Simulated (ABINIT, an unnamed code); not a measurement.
**TiO2 (Anatase): G0W0 with ABINIT, start to end**

Wanted: ground state, empty states, screening and self-energy for TiO2 (Anatase).

Main program and level: ABINIT 10.8.3; PBE and many-body steps on it, plane waves.

**The experiments to reproduce.**

- Gap 3.4 ± 0.1 eV: optical gap from Tauc plot; same value reported for all heat treatments; UV-Vis transmittance and reflectance, Tauc plot; film (30 nm polycrystalline film on fused silica, ALD at 150 C, crystallised by air anneal at 300-500 C) (“Optimization of Photogenerated Charge Carrier Lifetimes in ALD Grown TiO2 for Photonic Applications”, 2020, pmc:7466613).

- Gap 3.14 eV: optical gap from absorption edge; single-beam photoacoustic spectroscopy; powder (commercial TIO-2 powder, 91% anatase, no rutile, 17 m2/g) (“Combined Spectroscopic Methods of Determination of Density of Electronic States: Comparative Analysis of Diffuse Reflectance Spectroelectrochemistry and Reversed Double-Beam Photoacoustic Spectroscopy”, 2021, pmc:8041308).

- Gap 3.18 ± 0.03 eV: direct optical gap from Kubelka-Munk plot; UV-Vis diffuse reflectance; 300 K; powder (“Effect of Ethylene Glycol: Citric Acid Molar Ratio and pH on the Morphology, Vibrational, Optical and Electronic Properties of TiO2 and CuO Powders Synthesized by Pechini Method”, 2022, pmc:9369947).

- Gap 3.17 eV: gap from valence band edge and flat band potential; valence-band XPS and Mott-Schottky plots; film (“Enhancement of Titania Photoanode Performance by Sandwiching Copper between Two Titania Layers”, 2020, pmc:7579609).

- Gap 3.98 eV: direct quasiparticle gap around Gamma; experiment quoted from earlier work; bulk crystal (anatase, value from earlier experiment) (quoted in “Giant exciton Mott density in anatase TiO2”, 2020, arxiv:2007.10051).

This is a selection; 13 further reports are not listed.

Report form: the programs' logs are mostly left out.

**1. The starting structure**

The structure is tetragonal, space group I4_1/amd (No. 141). The conventional cell has a = 3.784 Å, b = 3.784 Å, c = 9.515 Å, α = 90.00°, β = 90.00°, γ = 90.00°. Nearest to Ti lie 6 O at 1.93 to 1.98 Å. Nearest to O lie 3 Ti at 1.93 to 1.98 Å. Farther neighbours and most contacts between anions are not listed.

The cell and positions come from the Crystallography Open Database and are kept as given unless a step says otherwise.

**2. Ground state**

This step: ABINIT 10.8.3; DFT, PBE, plane waves, norm-conserving pseudopotentials.

The ground-state density comes first.

File run.abi:

```
acell 3*1.0 Angstrom
rprim 
  -1.892100000000 1.892100000000 4.757300000000
  1.892100000000 -1.892100000000 4.757300000000
  1.892100000000 1.892100000000 -4.757300000000
ntypat 2
znucl 22 8
natom 6
typat 1 1 2 2 2 2
xred 
  0.000000000000 0.000000000000 0.000000000000
  0.750000000000 0.250000000000 0.500000000000
  0.208100000000 0.208100000000 0.000000000000
  0.958100000000 0.458100000000 0.500000000000
  0.541900000000 0.041900000000 0.500000000000
  0.791900000000 0.791900000000 0.000000000000
pp_dirpath "pseudos"
pseudos "Ti.upf, O.upf"
ecut 38
ngkpt 8 8 8
nshiftk 1
shiftk 0 0 0
kptopt 1
chksymbreak 0
nband 31
occopt 1
tolvrs 1e-10
nstep 60
prtwf 0
indata_prefix "in"
outdata_prefix "out"
tmpdata_prefix "tmp"
```

On the command line:

```console
$ OMP_NUM_THREADS=1 mpirun -n 4 abinit run.abi > log
```

It took 4.1 min on 4 MPI ranks of Arm Neoverse V1, shared host; peak memory 0.64 GiB.

Numbers from this step:

```
total energy               : -5040.0099 eV
gap                        : 2.186 eV
k of the valence top       : -0.375, 0.375, 0
k of the conduction bottom : 0, 0, 0
least direct gap           : 2.492 eV
pressure                   : 4.169 GPa
```

The gap is indirect, with the least direct gap 0.31 eV higher.

The cutoff was set for levels, not for stress, so the pressure can be off by some GPa.

**3. Bands along the symmetry lines**

The cheap functional maps the bands first; the places of the edges decide which points the dearer methods must see.

File run.abi:

```
acell 3*1.0 Angstrom
rprim 
  -1.892100000000 1.892100000000 4.757300000000
  1.892100000000 -1.892100000000 4.757300000000
  1.892100000000 1.892100000000 -4.757300000000
ntypat 2
znucl 22 8
natom 6
typat 1 1 2 2 2 2
xred 
  0.000000000000 0.000000000000 0.000000000000
  0.750000000000 0.250000000000 0.500000000000
  0.208100000000 0.208100000000 0.000000000000
  0.958100000000 0.458100000000 0.500000000000
  0.541900000000 0.041900000000 0.500000000000
  0.791900000000 0.791900000000 0.000000000000
pp_dirpath "pseudos"
pseudos "Ti.upf, O.upf"
ecut 38
iscf -2
irdden 1
kptopt 0
nkpt 76
kpt 
  0.00000000 0.00000000 0.00000000
  0.00000000 0.00000000 0.06250000
  0.00000000 0.00000000 0.12500000
  0.00000000 0.00000000 0.18750000
  0.00000000 0.00000000 0.25000000
  0.00000000 0.00000000 0.31250000
  0.00000000 0.00000000 0.37500000
  0.00000000 0.00000000 0.43750000
  0.00000000 0.00000000 0.50000000
  0.03125000 0.03125000 0.46875000
  0.06250000 0.06250000 0.43750000
  0.09375000 0.09375000 0.40625000
  0.12500000 0.12500000 0.37500000
  0.15625000 0.15625000 0.34375000
  0.18750000 0.18750000 0.31250000
  0.21875000 0.21875000 0.28125000
  0.25000000 0.25000000 0.25000000
  0.21875000 0.28125000 0.21875000
  0.18750000 0.31250000 0.18750000
  0.15625000 0.34375000 0.15625000
  0.12500000 0.37500000 0.12500000
  0.09375000 0.40625000 0.09375000
  0.06250000 0.43750000 0.06250000
  0.03125000 0.46875000 0.03125000
  0.00000000 0.50000000 0.00000000
  0.00000000 0.43750000 0.00000000
  0.00000000 0.37500000 0.00000000
  0.00000000 0.31250000 0.00000000
  0.00000000 0.25000000 0.00000000
  0.00000000 0.18750000 0.00000000
  0.00000000 0.12500000 0.00000000
  0.00000000 0.06250000 0.00000000
  0.00000000 0.00000000 0.00000000
  0.06250000 0.06250000 -0.06250000
  0.12500000 0.12500000 -0.12500000
  0.18750000 0.18750000 -0.18750000
  0.25000000 0.25000000 -0.25000000
  0.31250000 0.31250000 -0.31250000
  0.37500000 0.37500000 -0.37500000
  0.43750000 0.43750000 -0.43750000
  0.50000000 0.50000000 -0.50000000
  0.47369330 0.52630670 -0.47369330
  0.44738660 0.55261340 -0.44738660
  0.42107990 0.57892010 -0.42107990
  0.39477321 0.60522679 -0.39477321
  0.36846651 0.63153349 -0.36846651
  0.34215981 0.65784019 -0.34215981
  0.31585311 0.68414689 -0.31585311
  0.28954641 0.71045359 -0.28954641
  -0.28954641 0.28954641 0.28954641
  -0.25335311 0.25335311 0.25335311
  -0.21715981 0.21715981 0.21715981
  -0.18096651 0.18096651 0.18096651
  -0.14477320 0.14477320 0.14477320
  -0.10857990 0.10857990 0.10857990
  -0.07238660 0.07238660 0.07238660
  -0.03619330 0.03619330 0.03619330
  0.00000000 0.00000000 0.00000000
  0.00000000 0.00000000 0.50000000
  -0.00988660 0.00988660 0.50000000
  -0.01977321 0.01977321 0.50000000
  -0.02965981 0.02965981 0.50000000
  -0.03954642 0.03954642 0.50000000
  -0.04943302 0.04943302 0.50000000
  -0.05931962 0.05931962 0.50000000
  -0.06920623 0.06920623 0.50000000
  -0.07909283 0.07909283 0.50000000
  0.50000000 0.50000000 -0.07909283
  0.50000000 0.50000000 -0.13170623
  0.50000000 0.50000000 -0.18431962
  0.50000000 0.50000000 -0.23693302
  0.50000000 0.50000000 -0.28954642
  0.50000000 0.50000000 -0.34215981
  0.50000000 0.50000000 -0.39477321
  0.50000000 0.50000000 -0.44738660
  0.50000000 0.50000000 -0.50000000
istwfk *1
nband 31
nbdbuf 2
tolwfr 1e-08
nstep 40
prtwf 0
prtvol 0
indata_prefix "in"
outdata_prefix "out"
tmpdata_prefix "tmp"
```

It took 3.1 min on 4 MPI ranks; peak memory 0.5 GiB.

This step gave:

| Quantity | Value |
| --- | --- |
| gap | 2.141 eV |
| k of the valence top | 0, 0, 0.4375 |
| k of the conduction bottom | 0, 0, 0 |
| least direct gap | 2.492 eV |

The gap is 2.141 eV, −0.045 eV from the run before at this level.

Electronic bands along the path, in eV, zero at the top of the highest filled band:

| point | band 21 | band 22 | band 23 | band 24 | band 25 | band 26 | band 27 | band 28 |
| --- | --- | --- | --- | --- | --- | --- | --- | --- |
| Γ | -0.78 | -0.78 | -0.48 | -0.48 | 2.14 | 2.89 | 4.02 | 4.02 |
| halfway | -1.84 | -0.96 | -0.61 | -0.25 | 3.01 | 3.16 | 3.54 | 3.77 |
| X | -2.07 | -2.07 | -0.05 | -0.05 | 3.38 | 3.38 | 3.85 | 3.85 |
| halfway | -1.81 | -1.81 | -0.14 | -0.14 | 3.45 | 3.45 | 3.78 | 3.78 |
| P | -1.60 | -1.60 | -0.24 | -0.24 | 3.61 | 3.61 | 3.64 | 3.64 |
| halfway | -1.90 | -0.97 | -0.60 | -0.35 | 3.18 | 3.32 | 3.71 | 3.73 |
| N | -1.96 | -0.95 | -0.86 | -0.65 | 3.27 | 3.58 | 3.60 | 3.70 |
| halfway | -1.35 | -0.80 | -0.80 | -0.53 | 3.00 | 3.26 | 3.36 | 3.64 |
| Γ | -0.78 | -0.78 | -0.48 | -0.48 | 2.14 | 2.89 | 4.02 | 4.02 |
| halfway | -1.08 | -1.08 | -0.25 | -0.25 | 2.24 | 2.77 | 3.86 | 3.86 |
| M | -1.27 | -1.27 | -0.14 | -0.14 | 2.50 | 2.50 | 3.81 | 3.81 |
| halfway | -1.32 | -0.72 | -0.61 | -0.57 | 2.76 | 3.23 | 3.44 | 3.58 |
| S | -1.20 | -0.94 | -0.91 | -0.84 | 3.24 | 3.52 | 3.60 | 3.66 |
| jump to S0 | -1.20 | -0.94 | -0.91 | -0.84 | 3.24 | 3.52 | 3.60 | 3.66 |
| halfway | -1.49 | -0.92 | -0.84 | -0.58 | 3.15 | 3.34 | 3.37 | 3.66 |
| Γ | -0.78 | -0.78 | -0.48 | -0.48 | 2.14 | 2.89 | 4.02 | 4.02 |
| jump to X | -2.07 | -2.07 | -0.05 | -0.05 | 3.38 | 3.38 | 3.85 | 3.85 |
| halfway | -2.02 | -2.02 | -0.06 | -0.06 | 3.37 | 3.37 | 3.83 | 3.83 |
| R | -1.91 | -1.91 | -0.09 | -0.09 | 3.35 | 3.35 | 3.79 | 3.79 |
| jump to G | -1.91 | -1.91 | -0.09 | -0.09 | 3.35 | 3.35 | 3.79 | 3.79 |
| halfway | -1.09 | -1.09 | -0.53 | -0.53 | 3.08 | 3.08 | 3.58 | 3.58 |
| M | -1.27 | -1.27 | -0.14 | -0.14 | 2.50 | 2.50 | 3.81 | 3.81 |

**4. Empty states on the mesh, 4×4×4 mesh, 249 bands**

The sums over transitions need many empty states on a uniform mesh; this step solves for them.

File run.abi:

```
acell 3*1.0 Angstrom
rprim 
  -1.892100000000 1.892100000000 4.757300000000
  1.892100000000 -1.892100000000 4.757300000000
  1.892100000000 1.892100000000 -4.757300000000
ntypat 2
znucl 22 8
natom 6
typat 1 1 2 2 2 2
xred 
  0.000000000000 0.000000000000 0.000000000000
  0.750000000000 0.250000000000 0.500000000000
  0.208100000000 0.208100000000 0.000000000000
  0.958100000000 0.458100000000 0.500000000000
  0.541900000000 0.041900000000 0.500000000000
  0.791900000000 0.791900000000 0.000000000000
pp_dirpath "pseudos"
pseudos "Ti.upf, O.upf"
ecut 38
ngkpt 4 4 4
nshiftk 1
shiftk 0 0 0
kptopt 1
chksymbreak 0
iscf -2
irdden 1
istwfk *1
nband 249
nbdbuf 22
tolwfr 1e-09
nstep 60
prtvol 0
indata_prefix "in"
outdata_prefix "out"
tmpdata_prefix "tmp"
```

Wall time 5.2 min (4 MPI ranks); peak memory 0.63 GiB; 21 min of CPU time.

Numbers from this step:

```yaml
gap: 2.189 eV
k_of_the_valence_top: 0.5, 0.5, 0
k_of_the_conduction_bottom: 0, 0, 0
least_direct_gap: 2.492 eV
k_points_computed: 13
lowest_point_of_the_top_converged_band_above_the_valence_top: 109.4788 eV
```

On this mesh the gap is 2.189 eV.

**5. Screening, 4×4×4 mesh, 106 bands, screening to 141.5 eV**

The RPA dielectric matrix is built and inverted for each q.

This step: RPA screening on PBE, plane waves, norm-conserving pseudopotentials.

run.abi, as its differences from that of step 4:

```diff
@@ -24,10 +24,11 @@
 chksymbreak 0
-iscf -2
-irdden 1
 istwfk *1
-nband 249
-nbdbuf 22
-tolwfr 1e-09
-nstep 60
-prtvol 0
+occopt 1
+irdwfk 1
+optdriver 3
+nband 106
+ecuteps 5.2
+inclvkb 2
+awtr 1
+symchi 1
 indata_prefix "in"
```

Wall time 24 min (4 MPI ranks); peak memory 14 GiB; 1.6 h of CPU time.

This step gave:

```yaml
eps_infinity_with_local_fields_on_this_mesh_along_the_program_s_q_direction: 6.665
the_same_without_local_fields: 7.037
plasma_frequency: 31.17 eV
plane_waves_in_the_screening_matrix: 269
```

Local fields lower ε∞ by 5 %.

**6. Self-energy, 4×4×4 mesh, 106 bands, screening to 141.5 eV**

The self-energy is evaluated for the states that the input lists, and the levels follow from it, in one-shot runs by the linearised quasiparticle equation.

This step: G0W0 on PBE, plane waves, norm-conserving pseudopotentials.

run.abi, as its differences from that of step 5:

```diff
@@ -27,8 +27,19 @@
 irdwfk 1
-optdriver 3
+optdriver 4
 nband 106
+gwcalctyp 0
+ecutsigx 38
+symsigma 1
+nkptgw 3
+kptgw 
+  0.5000000000 0.5000000000 0.0000000000
+  0.0000000000 0.0000000000 0.0000000000
+  -0.2500000000 -0.2500000000 0.2500000000
+bdgw 
+  23 26
+  23 26
+  23 26
 ecuteps 5.2
-inclvkb 2
-awtr 1
-symchi 1
+irdscr 1
+ppmodel 1
 indata_prefix "in"
```

Run time: 57 s. Hardware: 4 MPI ranks; peak memory 9.2 GiB.

Numbers from this step:

| Item | Value |
| --- | --- |
| G0W0 gap on the points computed | 3.714 eV |
| starting gap on the mesh | 2.189 eV |
| k of the valence top | 0.5, 0.5, 0 |
| k of the conduction bottom | 0, 0, 0 |
| Z at the valence top | 0.763 |
| Z at the conduction bottom | 0.786 |
| least direct G0W0 gap on the computed points | 4.057 eV |

The gap on the mesh goes from 2.19 eV to 3.71 eV, a correction of +1.53 eV.

Limits: finite bands, cutoff and mesh. v1 is the top filled band, c1 the lowest empty one. The levels before and after the correction (eV, zero at the valence-band top of each column):

```
           conduction bottom  valence top
Kohn-Sham               2.19         0.00
     G0W0               3.71         0.00
```

```
                       level  energy (eV)
Kohn-Sham  (0.5 0.5 0) v2-v1        0.000
Kohn-Sham  (0.5 0.5 0) c1-c2        3.429
Kohn-Sham            Γ v2-v1       -0.429
Kohn-Sham               Γ c1        2.189
Kohn-Sham               Γ c2        2.935
     G0W0  (0.5 0.5 0) v2-v1        0.000
     G0W0  (0.5 0.5 0) c1-c2        5.195
     G0W0            Γ v2-v1       -0.507
     G0W0               Γ c1        3.714
     G0W0               Γ c2        4.656
```

**7. Where the time went**

Times are wall times on 4 MPI ranks of Arm Neoverse V1, shared host, good to a factor of about two.

```
                          step     time  share  memory (GiB)
                  ground state  4.1 min   11 %          0.64
bands along the symmetry lines  3.1 min    8 %           0.5
      empty states on the mesh  5.2 min   14 %          0.63
                     screening   24 min   64 %            14
                   self-energy     57 s    3 %           9.2
```

**8. Outcome**

| Item | Value |
| --- | --- |
| PBE gap | 2.14 eV, indirect |
| G0W0 gap on the mesh | 3.71 eV |
| G0W0 gap over the zone (rigid shift) | 3.67 eV |
| GW settings | 4×4×4 mesh, 106 bands, screening to 141.5 eV, Godby-Needs plasmon pole |
| known limits | not at the basis limit |

In words: G0W0 moves the gap on the mesh from 2.19 eV to 3.71 eV (+1.53 eV), with Z of 0.76 and 0.79 at the edges. The mesh misses the band edges by 0.05 eV in all; a rigid shift gives 3.67 eV for the zone. Local fields lower the RPA ε∞ on this mesh from 7.04 to 6.67. Only 3 of the mesh's irreducible points were corrected, so a valley elsewhere could overtake. The dearest step here is «screening». Against experiment, by G0W0@PBE: the gap of 3.67 eV lies +0.27 eV from the measured 3.4 ± 0.1 eV (optical, 2020); the gap of 3.67 eV lies +0.53 eV from the measured 3.14 eV (optical, 2021); the direct gap of 4.06 eV lies +0.88 eV from the measured 3.18 ± 0.03 eV (direct, 300 K, 2022); the gap of 3.67 eV lies +0.50 eV from the measured 3.17 eV (kind not stated, 2020); the direct gap of 4.06 eV lies +0.08 eV from the measured 3.98 eV (electronic, quoted 2020). An exciton line or allowed optical edge lies below the quasiparticle gap by the binding energy; a forbidden edge can push the onset above it. The calculation has static nuclei and no excitons; a measured gap holds zero-point and thermal motion, which mostly lowers it. Bands and cutoff are finite, so the gap is not at the basis limit. The miss can reach some tenths of an eV and take either sign; the mesh is an error of its own. In the G0W0 run levels were corrected at 3 k points alone, so a gap called «on the mesh» is the least over those, and an edge elsewhere would be missed.

[Paths, hosts, dates, memory and timing lines, banners, echoed tables and standing remarks are left out of the program output.]

[Logs are printed without paths, hosts, clocks, repeated set-up lines and the standing remarks that a program may print on its own settings, such as how far it seeks lower states.]

[Runs of the session that timed out or met a known fault of the program may be left out.]

[Hosts, paths, dates, database ids (printed as entryN), source tags and the programs' standing remarks are cut or masked in the printed files.]

[G0W0 gaps are taken among the corrected bands and points alone; a level outside them can change the order at an edge.]

[Where the unnamed code stands beside ABINIT at settings called matched, ABINIT's density can come from a denser mesh and the files from another edition; pairs whose starting gaps differed by over 0.03 eV were left out, so agreement reads better than it is.]
